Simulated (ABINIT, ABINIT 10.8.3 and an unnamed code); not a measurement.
## Do two plane-wave codes agree on CdBr2 (P6_3mc)?

Wanted: a cross-check of GW on CdBr2 (P6_3mc) between programs and kinds of potentials.

Main program and level: ABINIT 10.8.3 and the unnamed code; LDA and many-body steps on it, plane waves.

The database entry behind the starting cell has ideal inner coordinates that were not refined, so it need not match the best structure at ambient conditions.

## (1) Starting point

The structure is hexagonal, space group P6_3mc (No. 186). Conventional cell: a = 3.985 Å, b = 3.985 Å, c = 12.561 Å, α = 90.00°, β = 90.00°, γ = 120.00°. Nearest to Cd lie 6 Br at 2.79 Å. Nearest to Br lie 3 Cd at 2.79 Å. Nearest to Br lie 3 Cd at 2.79 Å. Farther neighbours and most contacts between anions are not listed.

Coordinates:

```cif
data_structure
_symmetry_space_group_name_H-M 'P 1'
_symmetry_Int_Tables_number 1
_cell_length_a 3.9850
_cell_length_b 3.9850
_cell_length_c 12.5610
_cell_angle_alpha 90.000
_cell_angle_beta 90.000
_cell_angle_gamma 120.000
_cell_volume 172.75
loop_
_atom_site_label
_atom_site_type_symbol
_atom_site_fract_x
_atom_site_fract_y
_atom_site_fract_z
_atom_site_occupancy
Cd1 Cd 0.33333 0.66667 0.37500 1
Cd2 Cd 0.66667 0.33333 0.87500 1
Br3 Br 0.33333 0.66667 0.00000 1
Br4 Br 0.66667 0.33333 0.50000 1
Br5 Br 0.00000 0.00000 0.25000 1
Br6 Br 0.00000 0.00000 0.75000 1
```

The cell and positions come from the Crystallography Open Database and are kept as given unless a step says otherwise.

## (2) Empty states on the mesh, 3×3×1 mesh, 380 bands

This step: ABINIT 10.8.3; DFT, LDA, plane waves, norm-conserving pseudopotentials.

The sums over transitions need many empty states on a uniform mesh; this step solves for them.

Contents of run.abi:

```
acell 3*1.0 Angstrom
rprim 
  3.985000000011 -0.000000000003 0.000000000000
  -1.992500000003 3.451111234092 0.000000000000
  0.000000000000 0.000000000000 12.561000000000
ntypat 2
znucl 48 35
natom 6
typat 1 1 2 2 2 2
xred 
  0.333333333333 0.666666666667 0.375000000000
  0.666666666667 0.333333333333 0.875000000000
  0.333333333333 0.666666666667 0.000000000000
  0.666666666667 0.333333333333 0.500000000000
  0.000000000000 0.000000000000 0.250000000000
  0.000000000000 0.000000000000 0.750000000000
pp_dirpath "pseudos"
pseudos "Cd.upf, Br.upf"
ecut 47
ngkpt 3 3 1
nshiftk 1
shiftk 0 0 0
kptopt 1
chksymbreak 0
iscf -2
irdden 1
istwfk *1
nband 380
nbdbuf 34
tolwfr 1e-09
nstep 60
prtvol 0
indata_prefix "in"
outdata_prefix "out"
tmpdata_prefix "tmp"
```

Command:

```
> OMP_NUM_THREADS=2 mpirun -n 3 abinit run.abi > log
```

Numbers of over 12 decimals in the logs are rounded to 6 here.

The program printed:

```text
.Version 10.8.3 of ABINIT. v10.8.2 released Aug 2026.

 Symmetries : space group P6_3 m c (#186); Bravais hP (primitive hexag.)
[... echo of the input left out ...]
== DATASET  1 ==================================================================
-   mpi_nproc: 3, omp_nthreads: 2 (-1 if OMP is not activated)

--- !DatasetInfo
iteration_state: {dtset: 1, }
dimensions: {natom: 6, nkpt: 3, mband: 380, nsppol: 1, nspinor: 1, nspden: 1, mpw: 18043, }
cutoff_energies: {ecut:  47.0, pawecutdg:  -1.0, }
[...]
3.20569    3.20570    3.21435    3.22087    3.22228    3.23043    3.23165    3.24130
   3.24142    3.24196    3.24265    3.24730    3.24751    3.24913    3.24947    3.25106
   3.25150    3.25303    3.27299    3.27468
 prteigrs : prtvol=0 or 1, do not print more k-points.

== END DATASET(S) ==============================================================
================================================================================

 -outvars: echo values of variables after computation  --------
            nband         380
             nkpt           3
          spgroup         186
 [... the other variables as echoed above ...]

 Calculation completed.
```

Wall time 5.9 min (3 MPI ranks of Arm Neoverse V2, shared host); peak memory 0.71 GiB; 28 min of CPU time.

This step gave:

```yaml
gap: 2.527 eV
k_of_the_valence_top: 0, 0, 0
k_of_the_conduction_bottom: 0, 0, 0
least_direct_gap: 2.527 eV
k_points_computed: 3
lowest_point_of_the_top_converged_band_above_the_valence_top: 80.8064 eV
```

On this mesh the gap is 2.527 eV.

The density comes from a self-consistent run that is not shown.

## (3) Screening, 3×3×1 mesh, 161 bands, screening to 141.5 eV

The RPA dielectric matrix is built and inverted for each q.

This step: RPA screening on LDA, plane waves, norm-conserving pseudopotentials.

run.abi: that of step 2 with these lines changed.

```diff
@@ -24,10 +24,11 @@
 chksymbreak 0
-iscf -2
-irdden 1
 istwfk *1
-nband 380
-nbdbuf 34
-tolwfr 1e-09
-nstep 60
-prtvol 0
+occopt 1
+irdwfk 1
+optdriver 3
+nband 161
+ecuteps 5.2
+inclvkb 2
+awtr 1
+symchi 1
 indata_prefix "in"
```

Command:

```
> OMP_NUM_THREADS=1 mpirun -n 8 abinit run.abi > log
```

The program printed:

```text
.Version 10.8.3 of ABINIT. v10.8.2 released Aug 2026.

 Symmetries : space group P6_3 m c (#186); Bravais hP (primitive hexag.)
[... echo of the input left out ...]
== DATASET  1 ==================================================================
-   mpi_nproc: 8, omp_nthreads: 1 (-1 if OMP is not activated)

--- !DatasetInfo
iteration_state: {dtset: 1, }
dimensions: {natom: 6, nkpt: 3, mband: 161, nsppol: 1, nspinor: 1, nspden: 1, mpw: 18043, }
cutoff_energies: {ecut:  47.0, pawecutdg:  -1.0, }
electrons: {nelect:   6.80000000E+01, charge:   0.00000000E+00, occopt:   1.00000000E+00, tsmear:   1.00000000E-02, }

 SCREENING: Calculation of the susceptibility and dielectric matrices

 Based on a program developped by R.W. Godby, V. Olevano, G. Onida, and L. Reining.
 Incorporated in ABINIT by V. Olevano, G.-M. Rignanese, and M. Torrent.
.Using double precision arithmetic ; gwpc =  8

[... cell and pseudopotentials left out ...]
--------------------------------------------------------------------------------

 ==== K-mesh for the wavefunctions ====
 Number of points in the irreducible wedge :     3
[... list of points left out ...]
 Together with 12 symmetry operations and time-reversal symmetry
 yields     9 points in the full Brillouin Zone.

 ==== Q-mesh for the screening function ====
 Number of points in the irreducible wedge :     3
[... list of points left out ...]
 Together with 12 symmetry operations and time-reversal symmetry
 yields     9 points in the full Brillouin Zone.

 setmesh: FFT mesh size selected  =    27x   27x  100
          total number of points  =        72900

 vcoul_init : cutoff-mode = AUXILIARY_FUNCTION
 q-points for optical limit:   1
     1)      0.000010    0.000020    0.000030

- screening: taking advantage of time-reversal symmetry
- Maximum band index for partially occupied states nbvw = 34
- Remaining bands to be divided among processors   nbcw = 127
- Number of bands treated by each node ~15

 Number of electrons calculated from density =   68.0000; Expected =   68.0000
 average of density, n =  0.058331
 r_s =    1.5996
 omega_plasma =   23.2973 [eV]

 calculating chi0 at frequencies [eV] :
  1    0.000000E+00    0.000000E+00
  2    0.000000E+00    2.329732E+01

--------------------------------------------------------------------------------
  q-point number  1        q = ( 0.000000, 0.000000, 0.000000) [r.l.u.]
--------------------------------------------------------------------------------
[... chi0 elements left out ...]
 For q-point:  0.000010 0.000020 0.000030
  dielectric constant =   5.3615
  dielectric constant without local fields =   6.0977

  Average fulfillment of the sum rule on Im[epsilon] for q-point    1 :     59.83  [%]
[... wings left out ...]
  q-point number  2        q = ( 0.333333, 0.000000, 0.000000) [r.l.u.]
--------------------------------------------------------------------------------
[... chi0 elements left out ...]
  Average fulfillment of the sum rule on Im[epsilon] for q-point    2 :     58.18  [%]

 [... 1 further q-points ...]
```

Elapsed: 39 s, on 8 MPI ranks; peak memory 3.3 GiB; 5.2 min of CPU time.

Numbers from this step:

| Property | Result |
| --- | --- |
| ε∞ with local fields, on this mesh, along the program's q direction | 5.362 |
| the same without local fields | 6.098 |
| plasma frequency | 23.30 eV |
| plane waves in the screening matrix | 649 |

Local fields lower ε∞ by 12 %. On a Γ-centred mesh this coarse the value itself is usually too large, while a short band sum pulls it down.

## (4) ABINIT, norm-conserving, Godby-Needs plasmon pole

The self-energy is evaluated for the states that the input lists, and the levels follow from it, in one-shot runs by the linearised quasiparticle equation.

This step: G0W0 on LDA, plane waves, norm-conserving pseudopotentials.

run.abi: that of step 3 with these lines changed.

```diff
@@ -27,8 +27,15 @@
 irdwfk 1
-optdriver 3
+optdriver 4
 nband 161
+gwcalctyp 0
+ecutsigx 47
+symsigma 1
+nkptgw 1
+kptgw 
+  0.0000000000 0.0000000000 0.0000000000
+bdgw 
+  33 36
 ecuteps 5.2
-inclvkb 2
-awtr 1
-symchi 1
+irdscr 1
+ppmodel 1
 indata_prefix "in"
```

The program printed:

```text
.Version 10.8.3 of ABINIT. v10.8.2 released Aug 2026.

 Symmetries : space group P6_3 m c (#186); Bravais hP (primitive hexag.)
[... echo of the input left out ...]
== DATASET  1 ==================================================================
-   mpi_nproc: 8, omp_nthreads: 1 (-1 if OMP is not activated)

--- !DatasetInfo
iteration_state: {dtset: 1, }
dimensions: {natom: 6, nkpt: 3, mband: 161, nsppol: 1, nspinor: 1, nspden: 1, mpw: 18043, }
cutoff_energies: {ecut:  47.0, pawecutdg:  -1.0, }
electrons: {nelect:   6.80000000E+01, charge:   0.00000000E+00, occopt:   1.00000000E+00, tsmear:   1.00000000E-02, }

 SIGMA: Calculation of the GW corrections

 Based on a program developped by R.W. Godby, V. Olevano, G. Onida, and L. Reining.
 Incorporated in ABINIT by V. Olevano, G.-M. Rignanese, and M. Torrent.
.Using double precision arithmetic ; gwpc =  8

[... cell and pseudopotentials left out ...]
--------------------------------------------------------------------------------

 ==== K-mesh for the wavefunctions ====
 Number of points in the irreducible wedge :     3
[... list of points left out ...]
 Together with 12 symmetry operations and time-reversal symmetry
 yields     9 points in the full Brillouin Zone.

 ==== Q-mesh for screening function ====
 Number of points in the irreducible wedge :     3
[... list of points left out ...]
 Together with 12 symmetry operations and time-reversal symmetry
 yields     9 points in the full Brillouin Zone.

 vcoul_init : cutoff-mode = AUXILIARY_FUNCTION
 q-points for optical limit:   1
     1)      0.000010    0.000020    0.000030
 setmesh: FFT mesh size selected  =    45x   45x  150
          total number of points  =       303750

 Number of electrons calculated from density =   68.0000; Expected =   68.0000
 average of density, n =  0.058331
 r_s =    1.5996
 omega_plasma =   23.2973 [eV]

 === KS Band Gaps ===
  >>>> For spin  1
   Minimum direct gap =   2.5271 [eV], located at k-point      :   0.0000  0.0000  0.0000
   Fundamental gap    =   2.5271 [eV], Top of valence bands at :   0.0000  0.0000  0.0000
                                       Bottom of conduction at :   0.0000  0.0000  0.0000
 SIGMA fundamental parameters:
 PLASMON POLE MODEL  1
 number of plane-waves for SigmaX                18043
 number of plane-waves for SigmaC and W            649
 number of plane-waves for wavefunctions         18043
 number of bands                                   161
 number of independent spin polarizations            1
 number of spinorial components                      1
 number of k-points in IBZ                           3
 number of q-points in IBZ                           3
 number of symmetry operations                      12
 number of k-points in BZ                            9
 number of q-points in BZ                            9
 number of frequencies for dSigma/dE                 9
 frequency step for dSigma/dE [eV]                0.25
 number of omega for Sigma on real axis              0
 max omega for Sigma on real axis  [eV]           0.00
 zcut for avoiding poles [eV]                     0.10

 EPSILON^-1 parameters (SCR file):
 dimension of the eps^-1 matrix on file            649
 dimension of the eps^-1 matrix used               649
 number of plane-waves for wavefunctions         18043
 number of bands                                   161
 number of q-points in IBZ                           3
 number of frequencies                               2
 number of real frequencies                          1
 number of imag frequencies                          1

 matrix elements of self-energy operator (all in [eV])

 Perturbative Calculation

--- !SelfEnergy_ee
iteration_state: {dtset: 1, }
kpoint     : [   0.000,    0.000,    0.000, ]
spin       : 1
KS_gap     :    2.527
QP_gap     :    4.294
Delta_QP_KS:    1.767
data: !SigmaeeData |
     Band     E0 <VxcDFT>   SigX SigC(E0)      Z dSigC/dE  Sig(E)    E-E0       E
       33   1.953 -14.386 -18.109   2.862   0.794  -0.259 -15.070  -0.684   1.268
       34   1.953 -14.386 -18.109   2.862   0.794  -0.259 -15.070  -0.684   1.268
       35   4.480 -11.189  -6.791  -3.084   0.824  -0.214 -10.107   1.082   5.562
       36   5.830 -12.769  -8.237  -3.036   0.814  -0.229 -11.551   1.218   7.048

== END DATASET(S) ==============================================================
================================================================================

 -outvars: echo values of variables after computation  --------
           etotal      0.0000000000E+00
            nband         161
             nkpt           3
          spgroup         186
 [... the other variables as echoed above ...]

 Calculation completed.
```

It took 8.5 s on 8 MPI ranks; peak memory 2.1 GiB; 67 s of CPU time.

Numbers from this step:

```yaml
g0w0_gap_on_the_points_computed: 4.294 eV
starting_gap_on_the_mesh: 2.527 eV
k_of_the_valence_top: 0, 0, 0
k_of_the_conduction_bottom: 0, 0, 0
z_at_the_valence_top: 0.794
z_at_the_conduction_bottom: 0.824
least_direct_g0w0_gap_on_the_computed_points: 4.294 eV
```

The gap on the mesh goes from 2.53 eV to 4.29 eV, a correction of +1.77 eV.

## (5) Screening, 3×3×1 mesh, 161 bands, screening to 141.5 eV

This step: RPA screening on LDA, plane waves, norm-conserving pseudopotentials.

run.abi: that of step 4 with these lines changed.

```diff
@@ -27,15 +27,14 @@
 irdwfk 1
-optdriver 4
+optdriver 3
 nband 161
-gwcalctyp 0
-ecutsigx 47
-symsigma 1
-nkptgw 1
-kptgw 
-  0.0000000000 0.0000000000 0.0000000000
-bdgw 
-  33 36
 ecuteps 5.2
-irdscr 1
-ppmodel 1
+inclvkb 2
+awtr 1
+symchi 1
+gwcalctyp 2
+nfreqre 16
+freqremax 40 eV
+nfreqim 8
+spmeth 1
+nomegasf 120
 indata_prefix "in"
```

The program printed:

```text
.Version 10.8.3 of ABINIT. v10.8.2 released Aug 2026.

 Symmetries : space group P6_3 m c (#186); Bravais hP (primitive hexag.)
[... echo of the input left out ...]
== DATASET  1 ==================================================================
-   mpi_nproc: 8, omp_nthreads: 1 (-1 if OMP is not activated)

--- !DatasetInfo
iteration_state: {dtset: 1, }
dimensions: {natom: 6, nkpt: 3, mband: 161, nsppol: 1, nspinor: 1, nspden: 1, mpw: 18043, }
cutoff_energies: {ecut:  47.0, pawecutdg:  -1.0, }
electrons: {nelect:   6.80000000E+01, charge:   0.00000000E+00, occopt:   1.00000000E+00, tsmear:   1.00000000E-02, }

 SCREENING: Calculation of the susceptibility and dielectric matrices

 Based on a program developped by R.W. Godby, V. Olevano, G. Onida, and L. Reining.
 Incorporated in ABINIT by V. Olevano, G.-M. Rignanese, and M. Torrent.
.Using double precision arithmetic ; gwpc =  8

[... cell and pseudopotentials left out ...]
--------------------------------------------------------------------------------

 ==== K-mesh for the wavefunctions ====
 Number of points in the irreducible wedge :     3
[... list of points left out ...]
 Together with 12 symmetry operations and time-reversal symmetry
 yields     9 points in the full Brillouin Zone.

 ==== Q-mesh for the screening function ====
 Number of points in the irreducible wedge :     3
[... list of points left out ...]
 Together with 12 symmetry operations and time-reversal symmetry
 yields     9 points in the full Brillouin Zone.

 setmesh: FFT mesh size selected  =    27x   27x  100
          total number of points  =        72900

 vcoul_init : cutoff-mode = AUXILIARY_FUNCTION
 q-points for optical limit:   1
     1)      0.000010    0.000020    0.000030

- screening: taking advantage of time-reversal symmetry
- Maximum band index for partially occupied states nbvw = 34
- Remaining bands to be divided among processors   nbcw = 127
- Number of bands treated by each node ~15

 Number of electrons calculated from density =   68.0000; Expected =   68.0000
 average of density, n =  0.058331
 r_s =    1.5996
 omega_plasma =   23.2973 [eV]

 calculating chi0 at frequencies [eV] :
  1    0.000000E+00    0.000000E+00
  2    2.666667E+00    0.000000E+00
  3    5.333333E+00    0.000000E+00
[...]
23    0.000000E+00    5.933423E+01
 24    0.000000E+00    8.354323E+01

--------------------------------------------------------------------------------
  q-point number  1        q = ( 0.000000, 0.000000, 0.000000) [r.l.u.]
--------------------------------------------------------------------------------
[... chi0 elements left out ...]
  [... further frequencies ...]

 No. of calculated frequencies >  15, stop printing
 For q-point:  0.000010 0.000020 0.000030
  dielectric constant =   5.4664
  dielectric constant without local fields =   6.2184

  Average fulfillment of the sum rule on Im[epsilon] for q-point    1 :     59.83  [%]
[... wings left out ...]
  q-point number  2        q = ( 0.333333, 0.000000, 0.000000) [r.l.u.]
--------------------------------------------------------------------------------
[... chi0 elements left out ...]
  [... further frequencies ...]

 No. of calculated frequencies >  15, stop printing
  Average fulfillment of the sum rule on Im[epsilon] for q-point    2 :     58.19  [%]

 [... 1 further q-points ...]
```

Wall time 63 s (8 MPI ranks); peak memory 9 GiB; 8.3 min of CPU time.

This step gave:

```yaml
eps_infinity_with_local_fields_on_this_mesh_along_the_program_s_q_direction: 5.466
the_same_without_local_fields: 6.218
plasma_frequency: 23.30 eV
plane_waves_in_the_screening_matrix: 649
```

[end of part 1 of 2]

[Paths, hosts, dates, memory and timing lines, banners, echoed tables and standing remarks are left out of the program output.]

[Logs are printed without paths, hosts, clocks, repeated set-up lines and the standing remarks that a program may print on its own settings, such as how far it seeks lower states.]

[Runs of the session that timed out or met a known fault of the program may be left out.]

[Hosts, paths, dates, database ids (printed as entryN), source tags and the programs' standing remarks are cut or masked in the printed files.]

[G0W0 gaps are taken among the corrected bands and points alone; a level outside them can change the order at an edge.]

[Where the unnamed code stands beside ABINIT at settings called matched, ABINIT's density can come from a denser mesh and the files from another edition; pairs whose starting gaps differed by over 0.03 eV were left out, so agreement reads better than it is.]
